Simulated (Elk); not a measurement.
**Bands of NaFeO2 in the lowest magnetic state tried**

Wanted: the exchange-split electronic structure of NaFeO2.

Method: PBE with U = 4.50 eV on Fe d; all-electron APW+lo, Dirac cores, scalar-relativistic bands, in Elk 11.2.3 (patched build).

The database entry behind the starting cell differs from later determinations by our own check (an axis about 1.0 % short against later determinations), so it need not match the best structure at ambient conditions.

## 1. The starting structure

It takes space group R-3m (No. 166, trigonal). Conventional cell: a = 3.019 Å, b = 3.019 Å, c = 15.934 Å, α = 90.00°, β = 90.00°, γ = 120.00°. Na has 6 O at 2.49 Å nearest. Fe has 6 O at 1.95 Å nearest. O has 3 Fe at 1.95 Å and 3 Na at 2.49 Å nearest. Farther neighbours and most contacts between anions are not listed.

## 2. The magnetic state

Bands and densities of states are read from a converged potential, so the magnetic state comes first.

This is the lowest of the starts that converged (antiferro q=(1/2,1/2,1/2) +-). Its cell is doubled, so bands are folded, the special points are those of the doubled cell and densities of states count per doubled cell.

The last three numbers of an atom's line are a seed field in its sphere. It points against the wanted moment and shrinks by the factor reducebf each loop.

Input file elk.in:

```
tasks
  0

xctype
  20

rgkmax
  7.0

nempty
  8

swidth
  0.001837

reducebf
  0.6

epsengy
  1e-05

maxscl
  100

lmaxi
  3

lmaxo
  10

lmaxapw
  10

spinpol
  .true.

sppath
  './'

avec
  5.70458757899 3.29354517407 20.07401813066
  0.00000000000 3.29354517407 20.07401813066
  2.85229378949 -1.64677258723 20.07401813066

atoms
  3
  'Na.in'
  2
  0.0000000000 0.0000000000 0.0000000000   0.000000 0.000000 0.000000
  0.5000000000 0.0000000000 0.0000000000   0.000000 0.000000 0.000000
  'Fe.in'
  2
  0.7500000000 0.5000000000 0.5000000000   0.000000 0.000000 -0.400000
  0.2500000000 0.5000000000 0.5000000000   0.000000 0.000000 0.400000
  'O.in'
  4
  0.6110000000 0.7780000000 0.7780000000   0.000000 0.000000 0.000000
  0.1110000000 0.7780000000 0.7780000000   0.000000 0.000000 0.000000
  0.8890000000 0.2220000000 0.2220000000   0.000000 0.000000 0.000000
  0.3890000000 0.2220000000 0.2220000000   0.000000 0.000000 0.000000

ngridk
  5 10 10

dft+u
  1 1
  2 2 0.165372 0.000000
```

On the command line:

```sh
OMP_NUM_THREADS=8 elk
```

Numbers of over 12 decimals in the logs are rounded to 6 here.

The program printed:

```text
Warning(init1): few empty states an atom for a second variation :    8.000000000
 they are its basis, with spin, DFT+U, afieldc (12 by default), in Hartree-Fock and RDMFT; 30 and more for pressures

--- INFO.OUT ---
┌─────────────────────────┐
│ Elk code version 11.2.3 │
└─────────────────────────┘

All units are atomic (Hartree, Bohr, etc.)

┌─────────────────────────────────────────────────┐
│ Ground-state run starting from atomic densities │
└─────────────────────────────────────────────────┘

Lattice vectors :
   5.704587579       3.293545174       20.07401813
   0.000000000       3.293545174       20.07401813
   2.852293789      -1.646772587       20.07401813

Species : 1 (Na)
 parameters loaded from : Na.in
 name : sodium
 nuclear charge    :   -11.00000000
 electronic charge :    11.00000000
 atomic mass :    41907.78703
 muffin-tin radius :    2.200000000
 number of radial points in muffin-tin :    793
 inner part over the whole radius :   0.9883648912E-02
 number on inner part of muffin-tin    :    551
 approximate nuclear radius :   0.5574345702E-04
 number of mesh points to nuclear radius :    238
 atomic positions (lattice), magnetic fields (Cartesian) :
  1 :   0.00000000  0.00000000  0.00000000    0.00000000  0.00000000  0.00000000
  2 :   0.50000000  0.00000000  0.00000000    0.00000000  0.00000000  0.00000000

Species : 2 (Fe)
 parameters loaded from : Fe.in
 name : iron
 nuclear charge    :   -26.00000000
 electronic charge :    26.00000000
 atomic mass :    101799.2075
 muffin-tin radius :    2.080570886
 number of radial points in muffin-tin :    993
 inner part over the whole radius :   0.9850410839E-02
 number on inner part of muffin-tin    :    697
 approximate nuclear radius :   0.7160107270E-04
 number of mesh points to nuclear radius :    335
 atomic positions (lattice), magnetic fields (Cartesian) :
  1 :  -0.25000000  0.50000000  0.50000000    0.00000000  0.00000000 -0.40000000
  2 :   0.25000000  0.50000000  0.50000000    0.00000000  0.00000000  0.40000000

Species : 3 (O)
 parameters loaded from : O.in
 name : oxygen
 nuclear charge    :   -8.000000000
 electronic charge :    8.000000000
 atomic mass :    29165.12205
 muffin-tin radius :    1.560428165
 number of radial points in muffin-tin :    593
 inner part over the whole radius :   0.9911600907E-02
 number on inner part of muffin-tin    :    406
 approximate nuclear radius :   0.5115538663E-04
 number of mesh points to nuclear radius :    175
 atomic positions (lattice), magnetic fields (Cartesian) :
  1 :  -0.38900000 -0.22200000 -0.22200000    0.00000000  0.00000000  0.00000000
  2 :   0.11100000 -0.22200000 -0.22200000    0.00000000  0.00000000  0.00000000
  3 :  -0.11100000  0.22200000  0.22200000    0.00000000  0.00000000  0.00000000
  4 :   0.38900000  0.22200000  0.22200000    0.00000000  0.00000000  0.00000000

Total number of atoms per unit cell :    8
Total muffin-tin volume :    228.3176277
 ratio of muffin-tin to unit cell volume :   0.4035766172

Spin treatment :
 spin-polarised
 global magnetic field (Cartesian) :    0.000000000       0.000000000       0.000000000
 collinear magnetisation in z-direction

Number of Bravais lattice symmetries :   12
Number of crystal symmetries         :   24
Crystal has inversion symmetry
Real symmetric eigensolver will be used

k-point grid :      5    10    10
k-point offset :    0.000000000       0.000000000       0.000000000
k-point set is reduced with full crystal symmetry group
Total number of k-points :       58

Muffin-tin radius times maximum |G+k| :    7.000000000
 using average radius
Maximum |G+k| for APW functions       :    3.783054158
Maximum (1/2)|G+k|²                   :    7.155749380
Maximum |G| for potential and density :    12.00000000
Constant for pseudocharge density :    7
 order of it for each species :   14  14  14
 order of it for pair densities of each species (exact exchange by exxq0 0: 18) :   14  12   5
Radial integration step length :    1

G-vector grid sizes :     81    80    80
Number of G-vectors :    16457

Maximum angular momentum used for
 APW functions            :   10
 outer part of muffin-tin :   10
 inner part of muffin-tin :    3

Number of empty states         :     64
Total number of valence states :    204
Total number of core states    :     32

Third-order local-orbitals added for an l without core states : T
Total number of local-orbitals :    100

Exchange-correlation functional :     20     0     0
 Perdew-Burke-Ernzerhof, Phys. Rev. Lett. 77, 3865 (1996)
 gradient requirement :    1
 generalised gradient approximation (GGA)

DFT+U calculation
 fully localised limit (FLL)
 see Phys. Rev. B 52, R5467 (1995)
 species : 2 (Fe), l = 2, U =   0.16537200, J =   0.00000000

Smearing type :    3
 Fermi-Dirac
Smearing width :   0.1837000000E-02
Effective electronic temperature (K) :    580.0787206

Mixing type :    3
 Broyden mixing, J. Phys. A: Math. Gen. 17, L317 (1984)

Kohn-Sham potential initialised from atomic data

┌──────────────────────────────┐
│ Self-consistent loop started │
└──────────────────────────────┘

┌─────────────────┐
│ Loop number : 1 │
└─────────────────┘

Energies :
 Fermi                       :     0.127651
 sum of occupied eigenvalues :     -1806.1396092667
 electron kinetic            :      3204.1896322435
 core electron kinetic       :      2758.6230166617
 Coulomb                     :     -6201.2782585576
 Coulomb potential           :     -4781.5963821837
 nuclear-nuclear             :     -499.95702175927
 electron-nuclear            :     -6637.8704658927
 Hartree                     :      936.54922909434
 Madelung                    :     -3810.4800674658
 xc potential                :     -228.37905116228
 xc effective B-field        :    -0.463263
 external B-field            :      0.000000
 exchange                    :     -171.04054909485
 correlation                 :     -4.271444
 DFT+U                       :     0.624550
 electron entropic           :    -0.35193952172620E-02
 total energy                :     -3171.7795887702
 (external B-field energy excluded from total)

Density of states at Fermi energy :    334.7808517
 (states/Hartree/unit cell)

Estimated indirect band gap :   0.1027034217E-02
 from k-point 5 to k-point 26
Estimated direct band gap   :   0.2662048533E-02
 at k-point 5

Charges :
 core                        :    32.00000000
 valence                     :    74.00000000
 interstitial                :    8.520239636
 muffin-tins (core leakage)
  species : 1 (Na)
   atom 1                    :    10.02134954     ( -0.9715865712E-07)
   atom 2                    :    10.02134954     ( -0.9715865712E-07)
  species : 2 (Fe)
   atom 1                    :    23.65821808     ( -0.2176089016E-06)
   atom 2                    :    23.65821808     ( -0.2176089016E-06)
  species : 3 (O)
   atom 1                    :    7.530156283     ( -0.9324264427E-07)
   atom 2                    :    7.530156283     ( -0.9324264427E-07)
   atom 3                    :    7.530156283     ( -0.9324264427E-07)
   atom 4                    :    7.530156283     ( -0.9324264427E-07)
 total in muffin-tins        :    97.47976036
 total calculated charge     :    105.9999852
 total charge                :    106.0000000
 error                       :   0.1478518043E-04

Moments :
 interstitial                :   0.2421411499E-15
 muffin-tins
  species : 1 (Na)
   atom 1                    :   0.5338767482E-24
   atom 2                    :  -0.5338767482E-24
  species : 2 (Fe)
   atom 1                    :    3.310749905
   atom 2                    :   -3.310749905
  species : 3 (O)
   atom 1                    :  -0.9891550631E-01
   atom 2                    :   0.9891550631E-01
   atom 3                    :  -0.9891550631E-01
   atom 4                    :   0.9891550631E-01
 total in muffin-tins        :    0.000000000
 total moment                :   0.2421411499E-15

[... earlier loops left out ...]

┌──────────────────┐
│ Loop number : 25 │
└──────────────────┘

Energies :
 Fermi                       :     0.233665
 sum of occupied eigenvalues :     -1796.6423550312
 electron kinetic            :      3206.4613086765
 core electron kinetic       :      2758.1994895631
 Coulomb                     :     -6203.4107554037
 Coulomb potential           :     -4776.2420470335
 nuclear-nuclear             :     -499.95702175927
 electron-nuclear            :     -6647.3227297065
 Hartree                     :      943.86899606208
 Madelung                    :     -3815.2897318870
 xc potential                :     -226.09110624440
 xc effective B-field        :    -0.770510
 external B-field            :      0.000000
 exchange                    :     -170.94802120547
 correlation                 :     -4.277492
 DFT+U                       :     0.784910
 electron entropic           :    -0.20702386845260E-08
 total energy                :     -3171.3900492397
 (external B-field energy excluded from total)

Density of states at Fermi energy :   0.3457206373E-04
 (states/Hartree/unit cell)

Estimated indirect band gap :   0.5835525507E-01
 from k-point 38 to k-point 34
Estimated direct band gap   :   0.5950389919E-01
 at k-point 18

Charges :
 core                        :    32.00000000
 valence                     :    74.00000000
 interstitial                :    9.271876016
 muffin-tins (core leakage)
  species : 1 (Na)
   atom 1                    :    10.09268752     ( -0.9715865712E-07)
   atom 2                    :    10.09268752     ( -0.9715865712E-07)
  species : 2 (Fe)
   atom 1                    :    24.05709828     ( -0.2176094931E-06)
   atom 2                    :    24.05709828     ( -0.2176094931E-06)
  species : 3 (O)
   atom 1                    :    7.107138098     ( -0.8702864696E-07)
   atom 2                    :    7.107138098     ( -0.8702864696E-07)
   atom 3                    :    7.107138098     ( -0.8702864696E-07)
   atom 4                    :    7.107138098     ( -0.8702864696E-07)
 total in muffin-tins        :    96.72812398
 total calculated charge     :    105.9999874
 total charge                :    106.0000000
 error                       :   0.1261448404E-04

Moments :
 interstitial                :   0.3052752845E-15
 muffin-tins
  species : 1 (Na)
   atom 1                    :   0.2689161849E-23
   atom 2                    :  -0.2689161849E-23
  species : 2 (Fe)
   atom 1                    :    4.203324613
   atom 2                    :   -4.203324613
  species : 3 (O)
   atom 1                    :  -0.2711683025
   atom 2                    :   0.2711683025
   atom 3                    :  -0.2711683025
   atom 4                    :   0.2711683025
 total in muffin-tins        :    0.000000000
 total moment                :   0.3052752845E-15

┌──────────────────────────────┐
│ Self-consistent loop stopped │
└──────────────────────────────┘

Wrote STATE.OUT
```

The job ended after 24 min (8 threads of Arm Neoverse V2, shared host; peak memory 1.6 GiB).

Spin moment in the muffin-tin sphere by atom:

```tsv
atom	spin moment in the muffin-tin sphere (μB)
Na1	0.00
Na2	0.00
Fe3	4.20
Fe4	-4.20
O5	-0.27
O6	0.27
O7	-0.27
O8	0.27
```

Read from the output:

```yaml
density_of_states_at_the_fermi_level: 1.27e-6 states/eV/cell
moment_between_the_spheres: 0 μB
magnetization: 0 μB
final_state: antiferromagnetic
```

## 3. Levels along a path and on the mesh

The potential is kept. Point names follow a standard table for this cell's lattice and can differ from other conventions. The density of states is interpolated from the levels on the mesh (so its value at the Fermi level can differ from the smeared one of the ground-state run), and the bands are solved anew along a path of special points.

elk.in: that of step 2 with these lines changed.

```diff
@@ -1,3 +1,5 @@
 tasks
-  0
+  10
+  20
+  15
 
@@ -52,4 +54,4 @@
   2
-  0.7500000000 0.5000000000 0.5000000000   0.000000 0.000000 -0.400000
-  0.2500000000 0.5000000000 0.5000000000   0.000000 0.000000 0.400000
+  0.7500000000 0.5000000000 0.5000000000   0.000000 0.000000 -0.000400
+  0.2500000000 0.5000000000 0.5000000000   0.000000 0.000000 0.000400
   'O.in'
@@ -67 +69,15 @@
   2 2 0.165372 0.000000
+
+wplot
+  300 60 1
+  -0.35000 0.25000
+
+plot1d
+  7 84
+  0.00000000 0.00000000 0.00000000
+  0.50000000 0.50000000 0.50000000
+  0.50000000 0.17115316 0.82884684
+  0.15769367 -0.17115316 0.50000000
+  0.50000000 0.00000000 0.50000000
+  0.00000000 0.00000000 0.00000000
+  0.00000000 -0.33557658 0.33557658
```

On the command line:

```sh
OMP_NUM_THREADS=8 elk
```

The program printed:

```text
┌─────────────────────────────────┐
│ Elk code version 11.2.3 started │
└─────────────────────────────────┘

Info(readinput): the functional depends on the density's gradient
 muffin-tin radial points multiplied by    2.00000
 (not where nrmtscf is given)

┌───────────────────┐
│ Current task : 10 │
└───────────────────┘
Info(checkmt): changed muffin-tin radius of species 2 (Fe) from   2.4000 to   2.0806
Info(checkmt): changed muffin-tin radius of species 3 (O) from   1.8000 to   1.5604

Info(writedos):
 Total density of states written to TDOS.OUT

 Partial density of states written to PDOS_Sss_Aaaaa.OUT
 for all species and atoms

 Spin-quantisation axis :    0.000000000       0.000000000       1.000000000

 Eigenvalues of a random matrix symmetrised with the site
 symmetries in the Yₗₘ basis written to ELMIREP.OUT for all
 species and atoms. Degenerate eigenvalues correspond to
 irreducible representations of each site symmetry group

 Interstitial density of states written to IDOS.OUT

 Fermi energy is at zero in plots

 DOS units are states/Hartree/unit cell

┌───────────────────┐
│ Current task : 20 │
└───────────────────┘

Info(bandstr):
 Band structure plot written to BAND.OUT

 Fermi energy is at zero in plot

 Vertex location lines written to BANDLINES.OUT

┌───────────────────┐
│ Current task : 15 │
└───────────────────┘

Warning(init1): few empty states an atom for a second variation :    8.000000000
 they are its basis, with spin, DFT+U, afieldc (12 by default), in Hartree-Fock and RDMFT; 30 and more for pressures

Info(writelsj):
 muffin-tin L, S and J expectation values written to LSJ.OUT

┌──────────────────┐
│ Elk code stopped │
└──────────────────┘
```

The job ended after 4 min (8 threads; peak memory 2.7 GiB).

Electronic bands along the path, in eV, zero at the Fermi level; # counts the bands kept:

```tsv
point	up #16	up #17	up #18	up #19	down #16	down #17	down #18	down #19
Γ	-0.78	-0.78	0.89	0.89	-0.78	-0.78	0.89	0.89
0.40 of the way	-0.78	-0.78	0.89	0.89	-0.78	-0.78	0.89	0.89
T	-0.78	-0.78	0.89	0.89	-0.78	-0.78	0.89	0.89
0.48 of the way	-1.92	-1.33	1.29	1.49	-1.92	-1.33	1.29	1.49
H2	-1.58	-1.58	0.78	1.83	-1.58	-1.58	0.78	1.83
halfway	-1.58	-1.58	0.78	1.83	-1.58	-1.58	0.78	1.83
H0	-1.58	-1.58	0.78	1.83	-1.58	-1.58	0.78	1.83
halfway	-1.59	-1.33	0.85	1.66	-1.59	-1.33	0.85	1.66
L	-1.68	-0.81	0.82	1.52	-1.68	-0.81	0.82	1.52
0.53 of the way	-2.05	-0.90	1.02	1.54	-2.05	-0.90	1.02	1.54
Γ	-0.78	-0.78	0.89	0.89	-0.78	-0.78	0.89	0.89
halfway	-1.87	-1.39	1.29	1.54	-1.87	-1.39	1.29	1.54
S0	-1.58	-1.58	0.78	1.83	-1.58	-1.58	0.78	1.83
```

The density of states has structure finer than the step of the table below, so its rows give means over 1 eV, whole bins alone (the curve runs from -9.52 to 6.75 eV). Peaks (eV: height): up = down -8.5: 4.37, -7.2: 4.83, -3.7: 4.31, 1.7: 6.26; Na1 p up = Na1 p down -3.7: 0.0123, -1.7: 0.0117, 2.5: 0.0123, 5.8: 0.0499; Fe3 d up -8.8: 2.47, -8.5: 2.89, -7.5: 3.09, -7.2: 3.78; Fe3 d down 1.0: 2.71, 1.6: 5.36, 2.7: 1.85, 3.1: 1.74; O5 p up -5.6: 0.686, -4.0: 0.617, -3.7: 0.849, -2.3: 0.614.

Table of density of states by energy, zero at the Fermi level; means over each step; values in states/eV/cell:

```tsv
energy (eV)	up = down	Na1 p up = Na1 p down	Fe3 d up	Fe3 d down	O5 p up	O5 p down
-9	1.84	0.00150	1.14	4.0e-5	1.1e-4	0.174
-8	1.19	0.00120	0.839	1.5e-4	3.6e-4	0.0754
-7	2.30	0.00201	1.56	0.0218	0.0745	0.0882
-6	2.04	0.00562	0.120	0.139	0.386	0.0870
-5	2.13	0.00346	0.275	0.177	0.285	0.212
-4	2.85	0.00769	0.264	0.186	0.396	0.360
-3	2.18	0.00658	0.0721	0.0838	0.346	0.347
-2	1.41	0.00547	0.213	0.00943	0.155	0.260
-1	1.04	0.00196	0.275	4.6e-4	0.00151	0.286
0	0	0	0	0	0	0
1	1.28	5.8e-4	1.3e-4	1.04	0.0282	7.5e-4
2	2.06	0.00231	4.4e-4	1.63	0.0703	0.00394
3	1.67	0.00503	8.8e-4	1.06	0.128	0.0101
4	0.519	0.00735	0.00221	0.134	0.0411	0.0187
5	0.717	0.0285	0.00401	0.0432	0.0358	0.0303
6	0.760	0.0443	0.00492	0.0204	0.0289	0.0307
```

## 4. Outcome

```
state          : antiferromagnetic
largest moment : 4.20 μB
```

Right at the Fermi level (the table gives means over its steps) the density of states is 0 states/eV a cell for spin up and 0 for spin down: a gap in both channels. Within the window shown, the centres of the Fe3 d states of the two spins lie 7.8 eV apart, a rough measure of the splitting of the spins, to which the U adds. The state is the lowest of the starts that converged. These are Kohn–Sham levels without spin–orbit coupling.

[Logs and program files are shortened in this print: banners, set-up blocks, solver, clock and traceback lines can be left out without a mark of their own.]

[Logs are printed without paths, hosts, clocks, repeated set-up lines and the standing remarks that a program may print on its own settings, such as how far it seeks lower states.]

[Hosts, paths, dates, database ids (printed as entryN), source tags and the programs' standing remarks are cut or masked in the printed files.]

[Where a cell is said to come from a database of computed structures, the database is the Materials Project.]
